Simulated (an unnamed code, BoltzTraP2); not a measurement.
# Band extrema and thermoelectric coefficients of RbLuSe2

Aim: where do the bands of RbLuSe2 have their extrema, how heavy are electrons and holes, and what Seebeck coefficient follows?

Calculated with the unnamed code; DFT PBEsol, scalar-relativistic, plane waves, PAW.

### Step 1. Set-up

The structure is trigonal, space group R-3m (No. 166). The conventional cell has a = 4.129 Å, b = 4.129 Å, c = 23.614 Å, α = 90.00°, β = 90.00°, γ = 120.00°. Nearest to Rb lie 6 Se at 3.38 Å. Nearest to Lu lie 6 Se at 2.84 Å. Nearest to Se lie 3 Lu at 2.84 Å and 3 Rb at 3.38 Å. Farther neighbours and most contacts between anions are not listed.

### Step 2. A first look on a coarse mesh

A cheap first run: it tells metal from semiconductor and sets the mesh and the occupations of what follows.

File input.yaml:

```yaml
crystal:
  lattice:
    - [2.0647, 1.192055, 7.871333]
    - [-2.0647, 1.192055, 7.871333]
    - [0.0, -2.38411, 7.871333]
  atoms:
    - { symbol: Rb, position: [1.0, 0.0, 0.0] }
    - { symbol: Lu, position: [0.5, 0.5, 0.5] }
    - { symbol: Se, position: [0.23179, 0.23179, 0.23179] }
    - { symbol: Se, position: [0.76821, 0.76821, 0.76821] }
kpoints:
  mp_grid: { grid: [6, 6, 6] }
hamiltonian:
  xc: pbesol
scf:
  occupations: { method: gaussian, width: 0.1 }
output:
  forces: true
  stress: true
  eigenvalues: true
```

Started as:

```sh
> dft run input.yaml --threads 2 --pin off --max-ram 5120MiB --backend cpu --events-out ev --progress --plain --runs-dir out
```

Numbers of over 12 decimals in the logs are rounded to 6 here.

What it wrote:

```text
basis.fft_grid_basis auto: the FFT boxes are laid along the combinations [[1, 0, -1], [0, 1, -1], [0, 0, 1]] of the cell's own vectors, 4.129, 4.129 and 8.224 Å long. The dense box has 30×30×60 points. Along the cell's own vectors, as sized, it would have 60×60×60, 4.00 times as many. Of the 12 symmetry operations that the crystal satisfies within crystal.symmetry.tolerance (time reversal apart; of a slab, those that [...]
Engine: dft, x86_64-unknown-linux-gnu
Pseudopotentials: kind: paw
Pseudopotential: Rb, paw, valence charge 9, recommended cutoff 420 eV (normal), Rb.paw
Pseudopotential: Lu, paw, valence charge 25, recommended cutoff 420 eV (normal), Lu.paw
Pseudopotential: Se, paw, valence charge 16, recommended cutoff 420 eV (normal), Se.paw
Functional definition: PBEsol
  exchange = pbesol_x
  correlation = pbesol_c
Crystal: 4 atoms, lattice volume = 116.239 Å³
Basis set: ecut = 420 eV, 2253 PW (Γ), FFT grids on a1−a3, a2−a3, a3, exchange–correlation on 60×60×120 points (8 copies of the dense FFT grid, shifted against one another)
Bands: 40, of which v1, the nominal top of the filled ones, is band 33 counted from 1 (32 counted from 0)
Symmetry: 12 space group operations
Space group: R-3m (ITA 166), of the structure as read, at distance tolerance 4.9e-5 Å
k-points: 32 of 216
Non-local potential: Rb, projectors of the file, l = 0: 3, l = 1: 2, l = 2: 2
Non-local potential: Lu, projectors of the file, l = 0: 3, l = 1: 2, l = 2: 2, l = 3: 3
Non-local potential: Se, projectors of the file, l = 0: 2, l = 1: 2, l = 2: 3, l = 3: 1
PAW form: soft (Blöchl's): semilocal exchange-correlation on the pseudo side does not see the compensation charge
PAW frozen core: Rb, regenerated for the run's functional, and the local potential with it (the file was generated under x = pbe(κ = 0.804, μ = 0.219515), c = pbe(β = 0.066725))
PAW frozen core: Lu, regenerated for the run's functional, and the local potential with it (the file was generated under x = pbe(κ = 0.804, μ = 0.219515), c = pbe(β = 0.066725))
PAW frozen core: Se, regenerated for the run's functional, and the local potential with it (the file was generated under x = pbe(κ = 0.804, μ = 0.219515), c = pbe(β = 0.066725))
PAW one-centre angular grid: Rb, 110 points (default); XC on 64 Gauss nodes
PAW one-centre angular grid: Lu, 590 points (default); XC on 64 Gauss nodes
PAW one-centre angular grid: Se, 590 points (default); XC on 64 Gauss nodes
Initial density: superposition of atomic densities (neutral atoms: chi_scale 0, normalization atom), corrected by the library's trained network
Initial wavefunctions: pseudopotential atomic-orbital guess
Functional: x = pbesol(κ = 0.804, μ = 0.123457), c = pbesol(β = 0.046)
SCF iter   1: F=—  HF=-28683.627897 eV  |F-HF|=—  |Δ(HF+E_count)|=         —  Δρ=2.69e-3  dr2=1.59e-2  ethr=1.77e-3  ⟨swp⟩=7.8  Hψ=5722  notcnv=0
preconditioner: auto → Resta (q_TF=auto, 2.483 Å⁻¹)  ε∞=5.4  [insulator: Δε(μ)=1.754 eV  Ē_g=9.842 eV  σ=0.100 eV  W_gap=1.00  n_scr=30 (ndim 8)  ℏωp=20.7 eV  f_vac=0.094  D(μ)=0.00/eV (n_scr^D=0)  ε∞_Penn≈5.4]
SCF iter   2: F=—  HF=-28683.621361 eV  |F-HF|=—  |Δ(HF+E_count)|=   6.54e-3  Δρ=1.31e-3  dr2=3.18e-3  ethr=2.42e-5  ⟨swp⟩=2.9  Hψ=2692  notcnv=0  defer=7
SCF iter   3: F=—  HF=-28683.621141 eV  |F-HF|=—  |Δ(HF+E_count)|=   2.20e-4  Δρ=5.18e-4  dr2=3.02e-4  ethr=4.81e-6  ⟨swp⟩=2.0  Hψ=1780  notcnv=0  defer=2
automatic band count: iteration 3 solves 39 bands in place of 40: the levels show a gap, and the empty bands left out lie too high to hold charge; the band table lists the bands solved (type scf.n_extra_bands for more)
SCF iter   4: F=—  HF=-28683.621200 eV  |F-HF|=—  |Δ(HF+E_count)|=   5.87e-5  Δρ=3.70e-4  dr2=1.65e-4  ethr=4.57e-7  ⟨swp⟩=3.0  Hψ=3005  notcnv=0  defer=2
SCF iter   5: F=—  HF=-28683.621106 eV  |F-HF|=—  |Δ(HF+E_count)|=   9.35e-5  Δρ=1.13e-4  dr2=2.39e-5  ethr=2.51e-7  ⟨swp⟩=3.0  Hψ=2476  notcnv=0  defer=2
SCF iter   6: F=—  HF=-28683.621117 eV  |F-HF|=—  |Δ(HF+E_count)|=   1.11e-5  Δρ=3.93e-5  dr2=2.61e-6  ethr=3.63e-8  ⟨swp⟩=2.0  Hψ=2261  notcnv=0  defer=2
SCF iter   7: F=—  HF=-28683.621118 eV  |F-HF|=—  |Δ(HF+E_count)|=   1.15e-6  Δρ=1.44e-5  dr2=3.82e-7  ethr=3.95e-9  ⟨swp⟩=3.0  Hψ=2764  notcnv=0  defer=2
SCF iter   8: F=-28683.621119 eV  HF=-28683.621119 eV  |F-HF|=1.70e-8  |Δ(HF+E_count)|=   6.07e-7  Δρ=3.75e-6  dr2=2.33e-8  ethr=1.52e-10  ⟨swp⟩=12.8  Hψ=8518  notcnv=0
SCF 1 converged in 8 iterations: F = -28683.621119 eV  dr2 = 2.33e-8
  greatest PAW one-centre occupation: 1.000 electrons in one spin orbital (limit 2), on the Se atom at site 3 (counted from 0), in its partial waves of l = 2
SCF converged after 8 iterations
Free energy (F): -28683.621119 eV
Harris-Foulkes:  -28683.621119 eV  (|F-HF|=1.70e-8)
Internal energy: -28683.621119 eV  (E = F + TS)
E sigma→0 (E₀):  -28683.621119 eV
Fermi energy:    8.769310 eV
--- Per-component energies (eV) ---
  E_band       = -914.378497
  E_kinetic    = 850.293867
  E_local      = -15188.866933  (includes V_loc(G=0)·N_el)
  E_nonlocal   = -430.160584
  E_hartree    = 6848.448051
  E_xc         = -554.489415
  E_vxc        = -592.738995  (∫ρ·V_xc dr)
  E_paw        = -13558.791086  (= ΣΔE_a)
  E_vpaw       = 750.202388  (= ΣTr[D̂ρ^β])
  E_aug_tail   = -0.001168  (compensation charges beyond the density's cutoff)
  E_ewald      = -6653.386590
  E_core_change = 3.332739  (= ΣΔE_core)
  E_smearing   = -0.000000  (= −TS)
  E_closure    = 0.000000  (closes the sum)
  Σ components = -28683.621119   (vs F -28683.621119, Δ=0.00e0)
--- Forces (eV/Å), atoms counted from 1 ---
  atom   1  Rb    -0.00000000    -0.00000000     0.00000000
  atom   2  Lu     0.00000000     0.00000000     0.00000000
  atom   3  Se    -0.00000000    -0.00000000    -0.16520165
  atom   4  Se     0.00000000     0.00000000     0.16520165
  max |Σ_I F_I| component: 5.78e-19 eV/Å
--- Stress (GPa, compression-positive) ---
       -1.166231       0.000000      -0.000000
        0.000000      -1.166231      -0.000000
       -0.000000      -0.000000      -0.974643
  P = ⅓ Tr σ = -1.1024 GPa (-11.024 kbar)
--- Band table (eV; the first three rows and the last of 32) ---
  k-point 0: bands = [... 29 lower, 6.1974, 7.5094, 7.8623, 7.8623, 10.3932, 10.8589, 11.0413, 11.0413, ... 2 higher]
  k-point 1: bands = [... 29 lower, 6.2681, 6.6410, 7.4855, 7.5015, 10.6783, 11.0213, 11.5663, 11.9113, ... 2 higher]
  k-point 2: bands = [... 29 lower, 5.9151, 6.3784, 6.9998, 7.0374, 10.2311, 11.9204, 12.1800, 12.3225, ... 2 higher]
  k-point 31: bands = [... 29 lower, 6.2449, 6.5570, 7.7474, 7.7474, 10.8678, 11.0953, 11.0953, 11.6774, ... 2 higher]
```

It took 2.7 s on 2 threads of Intel Xeon 6975P-C (Granite Rapids), shared host; peak memory 0.53 GiB.

In the SCF lines HF is the Harris–Foulkes energy and dr2 the Hartree energy of the density residual, in eV; the loop may stop once dr2 is under the threshold and the program's other checks hold. Hψ counts applications of the Hamiltonian.

This step gave:

```
free energy                         : -28683.6211 eV
pressure                            : -1.102 GPa
energy per atom                     : -7170.9053 eV
volume per atom                     : 29.06 Å³
VBM k                               : 0, 0, 0
CBM k                               : 0, -0.5, -0.5
gap on the ground-state mesh        : 1.816 eV
direct gap on the ground-state mesh : 2.531 eV
```

Force by atom:

| atom | x (eV/Å) | y (eV/Å) | z (eV/Å) | size |
| --- | --- | --- | --- | --- |
| Rb1 | 0.000 | 0.000 | 0.000 | 0.000 |
| Lu2 | 0.000 | 0.000 | 0.000 | 0.000 |
| Se3 | 0.000 | 0.000 | -0.165 | 0.165 |
| Se4 | 0.000 | 0.000 | 0.165 | 0.165 |

The cell starts stretched (-1.1 GPa), and the mesh shows a gap of 1.82 eV.

### Step 3. Relaxation

Band edges move by tens of meV for each per cent of volume, so cell and ions are relaxed before anything is read from the bands.

input.yaml, the sections that differ from step 2:

```yaml
kpoints:
  mp_grid: { grid: [9, 9, 9] }
scf:
  occupations: { method: gaussian, width: 0.02 }
relax:
  adjacent_minimum: "off"
  f_tol: 0.005
  max_steps: 80
  cell: { stress_tol: 0.05 }
# crystal, hamiltonian, output: as in step 2
```

What it wrote:

```text
[...]
Crystal: 4 atoms, lattice volume = 116.239 Å³
Basis set: ecut = 420 eV, 2253 PW (Γ), FFT grids on a1−a3, a2−a3, a3, exchange–correlation on 60×60×120 points (8 copies of the dense FFT grid, shifted against one another)
Bands: 40, of which v1, the nominal top of the filled ones, is band 33 counted from 1 (32 counted from 0)
Symmetry: 12 space group operations
[...]
k-points: 85 of 729
[...]
SCF iter   1: F=—  HF=-28683.631404 eV  |F-HF|=—  |Δ(HF+E_count)|=         —  Δρ=2.76e-3  dr2=1.68e-2  ethr=1.77e-3  ⟨swp⟩=7.2  Hψ=15563  notcnv=0  defer=2
[...]
SCF iter   8: F=-28683.624228 eV  HF=-28683.624228 eV  |F-HF|=2.15e-8  |Δ(HF+E_count)|=   7.10e-7  Δρ=4.40e-6  dr2=2.89e-8  ethr=1.52e-10  ⟨swp⟩=13.6  Hψ=23888  notcnv=0
SCF 1 converged in 8 iterations: F = -28683.624228 eV  dr2 = 2.89e-8
[...]
relax step   1: F+E_penalty+E_count = -28683.62422822 eV  Δ(F+E_penalty+E_count) = +0.000e0 eV  max|allowed force component| = 1.649e-1 eV/Å  Δτ_max = 0.0000 Å  P = -1.116 GPa  Ω = 116.239 Å³  (8 SCF iters, dr2 threshold 1.00e-7 eV, accepted)
Crystal: 4 atoms, lattice volume = 113.119 Å³
Basis set: ecut = 420 eV, 2229 PW (Γ), FFT grids on a1−a3, a2−a3, a3, exchange–correlation on 60×60×120 points (8 copies of the dense FFT grid, shifted against one another)
[...]
iter 1 solved again at ethr=2.38e-5 eV; its pass at ethr=3.10e-3 eV (dr2=1.57e-2 eV) is discarded
[...]
SCF iter   8: F=-28683.626708 eV  HF=-28683.626708 eV  |F-HF|=5.04e-8  |Δ(HF+E_count)|=   8.79e-8  Δρ=9.15e-6  dr2=1.00e-7  ethr=6.06e-10  ⟨swp⟩=9.2  Hψ=21803  notcnv=0
SCF 2 converged in 8 iterations: F = -28683.626708 eV  dr2 = 1.00e-7
relax step   2: F+E_penalty+E_count = -28683.62670813 eV  Δ(F+E_penalty+E_count) = -2.480e-3 eV  max|allowed force component| = 2.523e-1 eV/Å  Δτ_max = 0.0355 Å  P = +0.689 GPa  Ω = 113.119 Å³  energy of the carried Pulay correction = +3.712e-4 eV  (8 SCF iters, dr2 threshold 4.00e-7 eV, accepted)
Crystal: 4 atoms, lattice volume = 113.641 Å³
Basis set: ecut = 420 eV, 2235 PW (Γ), FFT grids on a1−a3, a2−a3, a3, exchange–correlation on 60×60×120 points (8 copies of the dense FFT grid, shifted against one another)
[...]
SCF iter   7: F=-28683.634975 eV  HF=-28683.634975 eV  |F-HF|=1.11e-7  |Δ(HF+E_count)|=   6.81e-8  Δρ=5.92e-6  dr2=6.21e-8  ethr=6.06e-10  ⟨swp⟩=8.3  Hψ=21397  notcnv=0
SCF 3 converged in 7 iterations: F = -28683.634975 eV  dr2 = 6.21e-8
relax step   3: F+E_penalty+E_count = -28683.63497463 eV  Δ(F+E_penalty+E_count) = -8.267e-3 eV  max|allowed force component| = 1.828e-2 eV/Å  Δτ_max = 0.0298 Å  P = +0.016 GPa  Ω = 113.641 Å³  energy of the carried Pulay correction = +3.084e-4 eV  (7 SCF iters, dr2 threshold 4.00e-7 eV, accepted)
[...]
relax step   4: F+E_penalty+E_count = -28683.63503423 eV  Δ(F+E_penalty+E_count) = -5.960e-5 eV  max|allowed force component| = 2.911e-4 eV/Å  Δτ_max = 0.0027 Å  P = +0.005 GPa  Ω = 113.760 Å³  energy of the carried Pulay correction = +2.942e-4 eV  (6 SCF iters, dr2 threshold 2.09e-8 eV, accepted)
[...]
SCF iter   6: F=-28683.634749 eV  HF=-28683.634749 eV  |F-HF|=1.46e-11  |Δ(HF+E_count)|=  1.96e-10  Δρ=1.60e-7  dr2=2.55e-11  ethr=1.00e-12  ⟨swp⟩=5.8  Hψ=21853  notcnv=0
SCF 5 converged in 6 iterations: F = -28683.634749 eV  dr2 = 2.55e-11
relax step   5: F+E_penalty+E_count = -28683.63474932 eV  Δ(F+E_penalty+E_count) = +2.849e-4 eV  max|allowed force component| = 2.092e-4 eV/Å  Δτ_max = 0.0000 Å  P = +0.004 GPa  Ω = 113.760 Å³  stress off target by 1.20e-2 GPa  SCF on the basis re-selected at this cell (its energy is not comparable with the rows above)  (6 SCF iters)
basis re-selected at this cell: Δ(F+E_penalty+E_count) = +2.849e-4 eV, ΔP = -0.001 GPa vs the last step (what re-selecting the basis moved, of the pressure what is left beyond the Pulay correction that the steps carried, after the strain that the cell walked since its last selection, with what the two solves' SCF thresholds leave and, on support functions, any second-order correction that the steps lacked; it is no m [...]
SCF converged after 6 iterations
Free energy (F): -28683.634749 eV
[...]
Internal energy: -28683.634749 eV  (E = F + TS)
E sigma→0 (E₀):  -28683.634749 eV
Fermi energy:    9.054422 eV
[...]
--- Forces (eV/Å), atoms counted from 1 ---
  atom   1  Rb     0.00000000    -0.00000000    -0.00000000
  atom   2  Lu     0.00000000    -0.00000000     0.00000000
  atom   3  Se     0.00000000    -0.00000000    -0.00020916
  atom   4  Se    -0.00000000     0.00000000     0.00020916
  max |Σ_I F_I| component: 2.17e-19 eV/Å
--- Stress (GPa, compression-positive) ---
        0.000141       0.000000      -0.000000
        0.000000       0.000141       0.000000
       -0.000000       0.000000       0.012020
  P = ⅓ Tr σ = 0.0041 GPa (0.041 kbar)
--- Band table (eV; the first three rows and the last of 85) ---
  k-point 0: bands = [... 29 lower, 6.4200, 7.7770, 8.1611, 8.1611, 10.6959, 11.1748, 11.3304, 11.3304, ... 3 higher]
  k-point 1: bands = [... 29 lower, 6.4570, 7.4497, 7.7946, 7.9686, 11.0079, 11.1328, 11.6074, 11.8153, ... 3 higher]
  k-point 2: bands = [... 29 lower, 6.4222, 6.5414, 7.5873, 7.6625, 10.7850, 11.6162, 12.1619, 12.5230, ... 3 higher]
  k-point 84: bands = [... 29 lower, 6.4921, 7.2472, 7.5301, 7.8927, 11.0317, 11.6298, 11.7008, 12.2311, ... 3 higher]
--- Relaxed structure (4 steps of the walk, 4 accepted, 1 SCFs on fresh bases) ---
  F+E_penalty+E_count = -28683.63474932 eV   max|allowed force component| = 2.092e-4 eV/Å   (the final SCF, on the basis selected at the relaxed cell)
  cell:  # Å, volume = 113.7596 Å³
    - [2.046000, 1.181259, 7.844877]
    - [-2.046000, 1.181259, 7.844877]
    - [-1.253064504414641e-17, -2.362518, 7.844877]
  atoms:
    - { symbol: Rb, position: [1.0, 5.551115123125783e-17, 0.0] }
    - { symbol: Lu, position: [0.5, 0.5, 0.5] }
    - { symbol: Se, position: [0.231432, 0.231432, 0.231432] }
    - { symbol: Se, position: [0.768568, 0.768568, 0.768568] }
```

Run time: 34 s. Hardware: 2 threads; peak memory 0.7 GiB.

The steps of the relaxation:

| step | energy less that of the first step (eV) | largest force component (eV/Å) | pressure (GPa) | volume (Å³) |
| --- | --- | --- | --- | --- |
| 1 | 0.0000 | 0.1649 | -1.12 | 116.24 |
| 2 | -0.0025 | 0.2523 | 0.69 | 113.12 |
| 3 | -0.0107 | 0.0183 | 0.02 | 113.64 |
| 4 | -0.0108 | 0.0003 | 0.00 | 113.76 |
| 5* | -0.0105 | 0.0002 | 0.00 | 113.76 |

Relaxation steps marked * repeat the geometry before them on a plane-wave basis chosen anew for their cell, so energy and pressure can jump there.

The run keeps the 12 symmetry operations that it works with, so distortions that break them were not tested.

| conventional cell, symmetrised | before | after | change |
| --- | --- | --- | --- |
| a (Å) | 4.129 | 4.092 | -0.9 % |
| b (Å) | 4.129 | 4.092 | -0.9 % |
| c (Å) | 23.614 | 23.535 | -0.3 % |
| volume (Å³/atom) | 29.06 | 28.44 | -2.1 % |

Final coordinates:

```xyz
4
Lattice="2.0460 1.1813 7.8449 -2.0460 1.1813 7.8449 0.0000 -2.3625 7.8449" Properties=species:S:1:pos:R:3 pbc="T T T"
Rb    2.0460    1.1813    7.8449
Lu    0.0000    0.0000   11.7673
Se    0.0000    0.0000    5.4467
Se    0.0000    0.0000   18.0880
```

Numbers from this step:

- free energy: -28683.6347 eV
- pressure: 0.004101 GPa
- energy per atom: -7170.9087 eV
- volume per atom: 28.44 Å³
- CBM k: 0.1111, -0.4444, -0.4444
- gap on the ground-state mesh: 1.787 eV
- direct gap on the ground-state mesh: 2.535 eV

The relaxation ends with a largest force component of 2.1e-4 eV/Å and a pressure of 0.00 GPa.

### Step 4. Tight relaxation

The runs that follow take small differences, which need a base closer to rest than an ordinary relaxation gives.

File input.yaml:

```yaml
crystal:
  lattice:
    - [2.0460003105, 1.18125883, 7.8448773578]
    - [-2.0460003105, 1.18125883, 7.8448773578]
    - [0.0, -2.3625176601, 7.8448773578]
  atoms:
    - { symbol: Rb, position: [1.0, 0.0, 0.0] }
    - { symbol: Lu, position: [0.5, 0.5, 0.5] }
    - { symbol: Se, position: [0.2314318572, 0.2314318572, 0.2314318572] }
    - { symbol: Se, position: [0.7685681428, 0.7685681428, 0.7685681428] }
kpoints:
  mp_grid: { grid: [9, 9, 9] }
hamiltonian:
  xc: pbesol
scf:
  occupations: { method: fixed }
output:
  forces: true
  stress: true
  eigenvalues: true
relax:
  adjacent_minimum: "off"
  f_tol: 0.001
  max_steps: 60
  cell: { stress_tol: 0.01 }
```

What it wrote:

```text
[...]
Crystal: 4 atoms, lattice volume = 113.760 Å³
Basis set: ecut = 420 eV, 2235 PW (Γ), FFT grids on a1−a3, a2−a3, a3, exchange–correlation on 60×60×120 points (8 copies of the dense FFT grid, shifted against one another)
Bands: 40, of which v1, the nominal top of the filled ones, is band 33 counted from 1 (32 counted from 0)
Symmetry: 12 space group operations
[...]
--- Relaxed structure (2 steps of the walk, 2 accepted, 1 SCFs on fresh bases) ---
[...]
cell:  # Å, volume = 113.7706 Å³
    - [2.045901, 1.181202, 7.846396]
    - [-2.045901, 1.181202, 7.846396]
    - [0, -2.362403, 7.846396]
  atoms:
    - { symbol: Rb, position: [1.0, 0.0, 0.0] }
    - { symbol: Lu, position: [0.500000, 0.500000, 0.500000] }
    - { symbol: Se, position: [0.231432, 0.231432, 0.231432] }
    - { symbol: Se, position: [0.768568, 0.768568, 0.768568] }
[key lines of the parts left out:]
SCF converged after 8 iterations
Free energy (F): -28683.634750 eV
Fermi energy:    8.160536 eV
P = ⅓ Tr σ = -0.0010 GPa (-0.010 kbar)
```

Run time: 23 s. Hardware: 2 threads; peak memory 0.68 GiB; 44 s of CPU time.

Little changed from the start: no atom moved by 0.005 Å and no cell edge by 0.1 %.

Numbers from this step:

* free energy: -28683.6348 eV
* pressure: -0.001036 GPa
* direct gap on the ground-state mesh: 2.533 eV

(Part 1 of 3 ends here.)

[Launcher and loader lines and one remark on files are left out of these logs.]

[Logs are printed without paths, hosts, clocks, repeated set-up lines and the standing remarks that a program may print on its own settings, such as how far it seeks lower states.]

[Hosts, paths, dates, database ids (printed as entryN), source tags and the programs' standing remarks are cut or masked in the printed files.]
